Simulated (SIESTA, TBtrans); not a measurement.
# Green-function transport: point contact of two Pd(111) tips, apexes (Pd and Pd) 3.14 Å apart as built, 3 x 3 cell (relaxed at zero bias, lead layers held)

The experiment to be met: low-temperature conductance histograms of Rh, Pd, Ir and Pt show a single peak, centred between 1.5 and 2.5 G0, taken as a one-atom contact (Quantum properties of atomic-sized conductors (review, 2002), arXiv cond-mat/0208239). Aim: how much does the transmission of point contact of two Pd(111) tips, apexes (Pd and Pd) 3.14 Å apart as built, 3 x 3 cell (relaxed at zero bias, lead layers held) hang on the level of theory, and what does each level cost? The current runs along the third cell vector; the first and last atoms are layers of the leads.

Program: SIESTA 5.4.2 and TBtrans 5.4.2. Level of theory: PBE, numerical atomic orbitals (SZP), PseudoDojo norm-conserving files converted to PSML; other levels are named step by step, in the first sound run; inputs show where later runs differ. Results are calculated unless marked as measured.

In doubt: a PseudoDojo file used here is known to give poor structures and forces, which bears on pressures, cells, forces and phonons.

### Step 1. The structure

The cell holds 71 atoms: 71 Pd. Its edges and angles: a = 8.358 Å, b = 8.358 Å, c = 25.660 Å, α = 90.0°, β = 90.0°, γ = 60.0°. Regions: left electrode layer, 27 atoms (27 Pd); scattering region, 17 atoms (17 Pd); right electrode layer, 27 atoms (27 Pd). The structure's axis is c.

### Step 2. Relaxing the channel

Contact distances set the coupling to the leads, so they are relaxed before any transport step; the lead layers are held so that they stay copies of the electrode cell.

Input file RELAX.fdf:

```
SystemLabel RELAX
NumberOfAtoms 71
NumberOfSpecies 1
%block ChemicalSpeciesLabel
  1 46 Pd
%endblock ChemicalSpeciesLabel
LatticeConstant 1.0 Ang
%block LatticeVectors
  8.358002 0.000000 0.000000
  4.179001 7.238242 0.000000
  0.000000 0.000000 25.660125
%endblock LatticeVectors
AtomicCoordinatesFormat Ang
%block AtomicCoordinatesAndAtomicSpecies
  0.000000 0.000000 1.137380 1
  1.393000 2.412747 1.137380 1
  2.786001 4.825495 1.137380 1
  2.786001 0.000000 1.137380 1
  4.179001 2.412747 1.137380 1
  5.572001 4.825495 1.137380 1
  5.572001 0.000000 1.137380 1
  6.965002 2.412747 1.137380 1
  8.358002 4.825495 1.137380 1
  1.393000 0.804249 3.412140 1
  2.786001 3.216997 3.412140 1
  4.179001 5.629744 3.412140 1
  4.179001 0.804249 3.412140 1
  5.572001 3.216997 3.412140 1
  6.965002 5.629744 3.412140 1
  6.965002 0.804249 3.412140 1
  8.358002 3.216997 3.412140 1
  9.751003 5.629744 3.412140 1
  2.786001 1.608498 5.686900 1
  4.179001 4.021246 5.686900 1
  5.572001 6.433993 5.686900 1
  5.572001 1.608498 5.686900 1
  6.965002 4.021246 5.686900 1
  8.358002 6.433993 5.686900 1
  8.358002 1.608498 5.686900 1
  9.751003 4.021246 5.686900 1
  11.144003 6.433993 5.686900 1
  5.572001 4.825495 7.961660 1
  4.179001 2.412747 7.961660 1
  6.965002 2.412747 7.961660 1
  5.572001 3.216997 10.122682 1
  5.572001 3.216997 13.262682 1
  5.572001 4.825495 15.423704 1
  4.179001 2.412747 15.423704 1
  6.965002 2.412747 15.423704 1
  2.786001 1.608498 17.698464 1
  4.179001 4.021246 17.698464 1
  5.572001 6.433993 17.698464 1
  5.572001 1.608498 17.698464 1
  6.965002 4.021246 17.698464 1
  8.358002 6.433993 17.698464 1
  8.358002 1.608498 17.698464 1
  9.751003 4.021246 17.698464 1
  11.144003 6.433993 17.698464 1
  0.000000 0.000000 19.973224 1
  1.393000 2.412747 19.973224 1
  2.786001 4.825495 19.973224 1
  2.786001 0.000000 19.973224 1
  4.179001 2.412747 19.973224 1
  5.572001 4.825495 19.973224 1
  5.572001 0.000000 19.973224 1
  6.965002 2.412747 19.973224 1
  8.358002 4.825495 19.973224 1
  1.393000 0.804249 22.247985 1
  2.786001 3.216997 22.247985 1
  4.179001 5.629744 22.247985 1
  4.179001 0.804249 22.247985 1
  5.572001 3.216997 22.247985 1
  6.965002 5.629744 22.247985 1
  6.965002 0.804249 22.247985 1
  8.358002 3.216997 22.247985 1
  9.751003 5.629744 22.247985 1
  2.786001 1.608498 24.522745 1
  4.179001 4.021246 24.522745 1
  5.572001 6.433993 24.522745 1
  5.572001 1.608498 24.522745 1
  6.965002 4.021246 24.522745 1
  8.358002 6.433993 24.522745 1
  8.358002 1.608498 24.522745 1
  9.751003 4.021246 24.522745 1
  11.144003 6.433993 24.522745 1
%endblock AtomicCoordinatesAndAtomicSpecies
XC.Functional GGA
XC.Authors PBE
PAO.BasisSize SZP
PAO.EnergyShift 0.01 Ry
PAO.SplitNorm 0.15
Mesh.Cutoff 200 Ry
ElectronicTemperature 1000 K
Spin non-polarized
MaxSCFIterations 70
SCF.MustConverge true
SCF.DM.Tolerance 0.001
SCF.H.Tolerance 0.01 eV
SCF.Mixer.Method Pulay
SCF.Mixer.Weight 0.05
SCF.Mixer.History 10
WriteMullikenPop 1
%block kgrid.MonkhorstPack
  2 0 0 0.0
  0 2 0 0.0
  0 0 1 0.0
%endblock kgrid.MonkhorstPack
MD.TypeOfRun Broyden
MD.Steps 30
MD.MaxForceTol 0.06 eV/Ang
MD.MaxDispl 0.15 Ang
Geometry.Must.Converge false
WriteForces true
WriteMDXmol true
%block Geometry.Constraints
  atom [1 -- 27]
  atom [36 -- 71]
%endblock Geometry.Constraints
```

On the command line:

```
$ OMP_NUM_THREADS=1 mpirun -n 4 siesta RELAX.fdf > relax.out
```

Log:

```text
[set-up: chosen lines alone; mixer, timer, moment and ruler lines and repeats of a warning are left out throughout]
                           *  WELCOME TO SIESTA  *
reinit: Reading from file RELAX.fdf
reinit: System Label: RELAX
Semicore shell(s) with  8 electrons included in the valence for Pd
%block PAO.Basis                 # Define Basis set
# WARNING: This information might be incomplete!
Pd                    5                    # Species label, number of l-shells
 n=4   0   1                         # n, l, Nzeta
   2.568
   1.000
 n=5   0   1                         # n, l, Nzeta
   7.504
   1.000
 n=4   1   1                         # n, l, Nzeta
   2.914
   1.000
 n=5   1   1                         # n, l, Nzeta
   7.504
   1.000
 n=4   2   1                         # n, l, Nzeta
   4.908
   1.000
%endblock PAO.Basis
siesta: System type = bulk
initatomlists: Number of atoms, orbitals, and projectors:     71   923  1278
redata: Spin configuration                          = none
redata: Mesh Cutoff                                 =   200.0000 Ry
redata: Max. number of SCF Iter                     =       70
Total number of electrons:  1278.000000
siesta: k-grid: Number of k-points = 4
  [ 1 -- 27 ]
  [ 36 -- 71 ]
                        Begin Broyden opt. move =      0
Attempting to read DM from file... Failed...
InitMesh: MESH = 64 x 64 x 240 = 983040
InitMesh: Mesh cutoff (required, used) =   200.000   216.071 Ry
[...]
iscf     Eharris(eV)        E_KS(eV)     FreeEng(eV)     dDmax    Ef(eV) dHmax(eV)
   scf:    1  -261071.548786  -261546.403312  -261549.690841  0.748578 -4.883011 29.379538
   scf:    2  -250415.715407  -258247.077053  -258249.059999  0.974966 -4.930950197.652901
   scf:    3  -261589.135626  -261611.055283  -261614.638595  0.973637 -5.027001 15.127282
   scf:    4  -261618.418804  -261623.081727  -261626.683200  0.028273 -5.041005 12.031882
   scf:    5  -261632.561741  -261629.697433  -261633.305788  0.015001 -5.048784  6.717202
   scf:    6  -261642.210308  -261641.085642  -261644.779806  0.119104 -5.192099  3.873170
   scf:    7  -261601.657625  -261630.167666  -261634.008725  0.115219 -5.500814  8.898225
   scf:    8  -261654.750057  -261645.889456  -261649.794532  0.143758 -5.602552  4.849927
   scf:    9  -261646.318283  -261649.378822  -261653.294811  0.085233 -5.702167  2.811968
   scf:   10  -261647.080049  -261648.510706  -261652.423418  0.017932 -5.728070  2.719491
   scf:   11  -261649.150775  -261650.058512  -261653.994689  0.055885 -5.733050  0.636417
   scf:   12  -261649.672821  -261650.047794  -261653.985388  0.006177 -5.732081  1.164027
[... 114 or more further cycles, with the geometry moves between them ...]
   scf:    2  -192100.980065  -238580.747246  -238581.676327  1.899482 -4.218516496.617106
   scf:    3  -262829.008295  -261632.474739  -261636.395568  1.883768 -5.676059 13.543133
   scf:    4  -261654.951802  -261646.252469  -261650.201534  0.022151 -5.675271  6.444583
   scf:    5  -261646.657961  -261646.459598  -261650.409003  0.000602 -5.675199  6.329518
   scf:    6  -261651.897931  -261649.962833  -261653.918220  0.008965 -5.671935  2.403346
   scf:    7  -261650.682832  -261650.388491  -261654.345240  0.002660 -5.671058  1.270423
   scf:    8  -261650.588781  -261650.551029  -261654.508944  0.002706 -5.670215  0.166874
   scf:    9  -261650.551535  -261650.553649  -261654.511684  0.000658 -5.670017  0.042612
   scf:   10  -261650.553117  -261650.553423  -261654.511441  0.000233 -5.670017  0.071662
   scf:   11  -261650.554118  -261650.553823  -261654.511809  0.000271 -5.670066  0.042821
   scf:   12  -261650.554119  -261650.554137  -261654.511980  0.000291 -5.670081  0.016022
   scf:   13  -261650.554206  -261650.554180  -261654.512003  0.000080 -5.670059  0.003637
SCF Convergence by DM+H criterion
max |DM_out - DM_in|         :     0.0000799615
max |H_out - H_in|      (eV) :     0.0036371811
SCF cycle converged after 13 iterations
[...]
siesta: E_KS(eV) =          -261650.5542
[...]
Max    0.034167    constrained
[...]
outcoor: Relaxed atomic coordinates (Ang):
[...]
siesta: Final energy (eV):
siesta:  Band Struct. =  -42024.278255
siesta:       Kinetic =   87088.117165
siesta:       Hartree =  477017.575453
siesta:         Edftu =       0.000000
siesta:       Eso     =       0.000000
siesta:    Ext. field =       0.000000
siesta:         Exch. =  -38416.113869
siesta:         Corr. =   -2306.161952
siesta:     Bulk bias =       0.000000
siesta:   Exch.-corr. =  -40722.275821
siesta:  Ion-electron =-1049531.082601
siesta:       Ion-ion =  264497.111624
siesta:       Ekinion =       0.000000
siesta: D3 dispersion =       0.000000
siesta:         Total = -261650.554180
siesta:         Fermi =      -5.670059
[...]
WARNING: BASIS_ENTHALPY and BASIS_HARRIS_ENTHALPY files are deprecated. They will be removed in future releases.
[...]
Job completed
Job completed
```

It took 13 min on 4 MPI ranks of Arm Neoverse V2, shared host; peak memory 1.3 GiB.

Step by step:

```
step  energy less that of the first step (eV)
   1                                   0.0000
   2                                  -0.0685
   3                                  -0.2311
   4                                  -0.2353
   5                                  -0.2757
   6                                  -0.2801
   7                                  -0.4011
```

The atoms that moved most (Å):

```csv
atom,dx,dy,dz,length
Pd31,0.000,0.000,-0.226,0.226
Pd32,0.000,0.000,0.215,0.215
Pd30,-0.008,0.005,-0.143,0.143
Pd28,0.000,-0.010,-0.143,0.143
Pd29,0.011,0.006,-0.141,0.142
Pd34,0.011,0.006,0.136,0.137
Pd35,-0.012,0.006,0.136,0.136
Pd33,-0.001,-0.013,0.136,0.136
```

Numbers from this step:

```yaml
free_energy: -261654.5120 eV
fermi_energy: -5.670 eV
orbitals: 923
largest_force_component_on_a_free_atom: 0.03417 eV/Å
geometry_steps: 8
```

The path lists 7 of the run's 8 geometries; the energy of the last one is missing from the table. From the first geometry to the last the energy changes by -0.393 eV.

### Step 3. The electrode

This step: PBE, numerical atomic orbitals (SZP), PseudoDojo norm-conserving files converted to PSML; periodic bulk run (SIESTA 5.4.2).

System of this step: principal layer of the lead. Symmetry: Fm-3m, No. 225, cubic system. Conventional cell: a = 3.940 Å, b = 3.940 Å, c = 3.940 Å, α = 90.00°, β = 90.00°, γ = 90.00°. Nearest to Pd lie 12 Pd at 2.79 Å.

First the electrode alone: a periodic run of one principal layer, saved for the self-energies. Its Fermi level is the reference for all that follows.

Input file ELEC.fdf:

```
SystemLabel ELEC
NumberOfAtoms 27
NumberOfSpecies 1
%block ChemicalSpeciesLabel
  1 46 Pd
%endblock ChemicalSpeciesLabel
LatticeConstant 1.0 Ang
%block LatticeVectors
  8.358002 0.000000 0.000000
  4.179001 7.238242 0.000000
  0.000000 0.000000 6.824280
%endblock LatticeVectors
AtomicCoordinatesFormat Ang
%block AtomicCoordinatesAndAtomicSpecies
  0.000000 0.000000 1.137380 1
  1.393000 2.412747 1.137380 1
  2.786001 4.825495 1.137380 1
  2.786001 0.000000 1.137380 1
  4.179001 2.412747 1.137380 1
  5.572001 4.825495 1.137380 1
  5.572001 0.000000 1.137380 1
  6.965002 2.412747 1.137380 1
  8.358002 4.825495 1.137380 1
  1.393000 0.804249 3.412140 1
  2.786001 3.216997 3.412140 1
  4.179001 5.629744 3.412140 1
  4.179001 0.804249 3.412140 1
  5.572001 3.216997 3.412140 1
  6.965002 5.629744 3.412140 1
  6.965002 0.804249 3.412140 1
  8.358002 3.216997 3.412140 1
  9.751003 5.629744 3.412140 1
  2.786001 1.608498 5.686900 1
  4.179001 4.021246 5.686900 1
  5.572001 6.433993 5.686900 1
  5.572001 1.608498 5.686900 1
  6.965002 4.021246 5.686900 1
  8.358002 6.433993 5.686900 1
  8.358002 1.608498 5.686900 1
  9.751003 4.021246 5.686900 1
  11.144003 6.433993 5.686900 1
%endblock AtomicCoordinatesAndAtomicSpecies
XC.Functional GGA
XC.Authors PBE
PAO.BasisSize SZP
PAO.EnergyShift 0.01 Ry
PAO.SplitNorm 0.15
Mesh.Cutoff 250 Ry
ElectronicTemperature 300 K
Spin non-polarized
MaxSCFIterations 200
SCF.MustConverge true
SCF.DM.Tolerance 0.0001
SCF.H.Tolerance 0.001 eV
SCF.Mixer.Method Pulay
SCF.Mixer.Weight 0.05
SCF.Mixer.History 10
WriteMullikenPop 1
%block kgrid.MonkhorstPack
  3 0 0 0.0
  0 3 0 0.0
  0 0 14 0.0
%endblock kgrid.MonkhorstPack
Diag.ParallelOverK true
TS.HS.Save true
TS.DE.Save true
```

On the command line:

```
$ OMP_NUM_THREADS=1 mpirun -n 4 siesta ELEC.fdf > periodic.lead.out
```

Log:

```text
[set-up: chosen lines alone; mixer, timer, moment and ruler lines and repeats of a warning are left out throughout]
                           *  WELCOME TO SIESTA  *
reinit: Reading from file ELEC.fdf
reinit: System Label: ELEC
Semicore shell(s) with  8 electrons included in the valence for Pd
%block PAO.Basis                 # Define Basis set
# WARNING: This information might be incomplete!
Pd                    5                    # Species label, number of l-shells
 n=4   0   1                         # n, l, Nzeta
   2.568
   1.000
 n=5   0   1                         # n, l, Nzeta
   7.504
   1.000
 n=4   1   1                         # n, l, Nzeta
   2.914
   1.000
 n=5   1   1                         # n, l, Nzeta
   7.504
   1.000
 n=4   2   1                         # n, l, Nzeta
   4.908
   1.000
%endblock PAO.Basis
siesta: System type = bulk
initatomlists: Number of atoms, orbitals, and projectors:     27   351   486
redata: Spin configuration                          = none
redata: Mesh Cutoff                                 =   250.0000 Ry
redata: Max. number of SCF Iter                     =      200
Total number of electrons:   486.000000
siesta: k-grid: Number of k-points = 68
Attempting to read DM from file... Failed...
InitMesh: MESH = 72 x 72 x 72 = 373248
InitMesh: Mesh cutoff (required, used) =   250.000   273.464 Ry
[...]
iscf     Eharris(eV)        E_KS(eV)     FreeEng(eV)     dDmax    Ef(eV) dHmax(eV)
   scf:    1   -99367.979246   -99502.694511   -99502.850325  0.750906 -4.838798  3.394530
   scf:    2   -99505.101076   -99503.912368   -99504.069765  0.006629 -4.946657  3.073627
   scf:    3   -99512.219073   -99509.306957   -99509.481411  0.061772 -5.985904  0.048662
   scf:    4   -99509.297295   -99509.303160   -99509.479931  0.001889 -6.014529  0.037743
   scf:    5   -99509.302876   -99509.305190   -99509.480435  0.003309 -5.985751  0.059139
   scf:    6   -99509.305697   -99509.305450   -99509.480884  0.000141 -5.988045  0.052310
   scf:    7   -99509.306552   -99509.306074   -99509.482083  0.000558 -5.995460  0.030227
   scf:    8   -99509.306160   -99509.306212   -99509.482709  0.000985 -6.002623  0.008318
   scf:    9   -99509.306223   -99509.306217   -99509.482707  0.000016 -6.002561  0.008490
   scf:   10   -99509.306133   -99509.306176   -99509.482728  0.000061 -6.003437  0.006021
   scf:   11   -99509.305852   -99509.306021   -99509.482748  0.000144 -6.005917  0.001069
mix: Pulay -- inversion failed, > SVD [rank/size] 3 / 9
   scf:   12   -99509.306081   -99509.306051   -99509.482748  0.000039 -6.005548  0.000033
SCF Convergence by DM+H criterion
max |DM_out - DM_in|         :     0.0000388154
max |H_out - H_in|      (eV) :     0.0000326224
SCF cycle converged after 12 iterations
[...]
siesta: E_KS(eV) =           -99509.3061
[...]
Max    0.000006    constrained
[...]
siesta: Final energy (eV):
siesta:  Band Struct. =  -16186.937376
siesta:       Kinetic =   33086.590627
siesta:       Hartree =   19145.575471
siesta:         Edftu =       0.000000
siesta:       Eso     =       0.000000
siesta:    Ext. field =       0.000000
siesta:         Exch. =  -14607.877302
siesta:         Corr. =    -880.935121
siesta:     Bulk bias =       0.000000
siesta:   Exch.-corr. =  -15488.812422
siesta:  Ion-electron =  -74775.350959
siesta:       Ion-ion =  -61477.308767
siesta:       Ekinion =       0.000000
siesta: D3 dispersion =       0.000000
siesta:         Total =  -99509.306051
siesta:         Fermi =      -6.005548
[...]
WARNING: BASIS_ENTHALPY and BASIS_HARRIS_ENTHALPY files are deprecated. They will be removed in future releases.
[...]
Mulliken Atomic Populations:
Atom #   charge [q] valence [e]  Species
     1     0.000001   17.999999  Pd
     2    -0.000000   18.000000  Pd
     3    -0.000000   18.000000  Pd
     4    -0.000000   18.000000  Pd
     5     0.000000   18.000000  Pd
     6    -0.000001   18.000001  Pd
     7    -0.000000   18.000000  Pd
     8    -0.000000   18.000000  Pd
     9     0.000001   17.999999  Pd
    10    -0.000000   18.000000  Pd
    11    -0.000001   18.000001  Pd
    12     0.000001   17.999999  Pd
    13     0.000000   18.000000  Pd
    14     0.000000   18.000000  Pd
    15    -0.000000   18.000000  Pd
    16    -0.000001   18.000001  Pd
    17     0.000000   18.000000  Pd
    18    -0.000000   18.000000  Pd
    19     0.000000   18.000000  Pd
    20     0.000001   17.999999  Pd
    21    -0.000000   18.000000  Pd
    22    -0.000000   18.000000  Pd
    23    -0.000000   18.000000  Pd
    24     0.000000   18.000000  Pd
    25     0.000000   18.000000  Pd
    26    -0.000000   18.000000  Pd
    27     0.000000   18.000000  Pd
--------------------
 Total    -0.000000
[...]
Job completed
Job completed
```

Wall time 46 s (4 MPI ranks); peak memory 0.97 GiB.

Numbers from this step:

* free energy: -99509.4827 eV
* Fermi energy: -6.006 eV
* orbitals: 351
* largest coupling past the next principal layer: 0 eV

SIESTA lists orbital radii in bohr. The longest on the lead's atoms, 7.50 bohr, is 3.97 Å, so two such orbitals overlap up to 7.94 Å; the nearest atoms of layers two apart are 9.24 Å apart. The projectors of the pseudopotentials let the Hamiltonian reach a little farther than the overlap.

The open system couples each principal layer to its neighbours alone. The stored Hamiltonian has no element past the next layer.

[end of part 1 of 3]

[Logs are printed without paths, hosts, clocks, repeated set-up lines and the standing remarks that a program may print on its own settings, such as how far it seeks lower states.]

[Hosts, paths, dates, database ids (printed as entryN), source tags and the programs' standing remarks are cut or masked in the printed files.]

[The hand estimate by Mott's formula is printed only where it lies within 25 % of the full integral.]
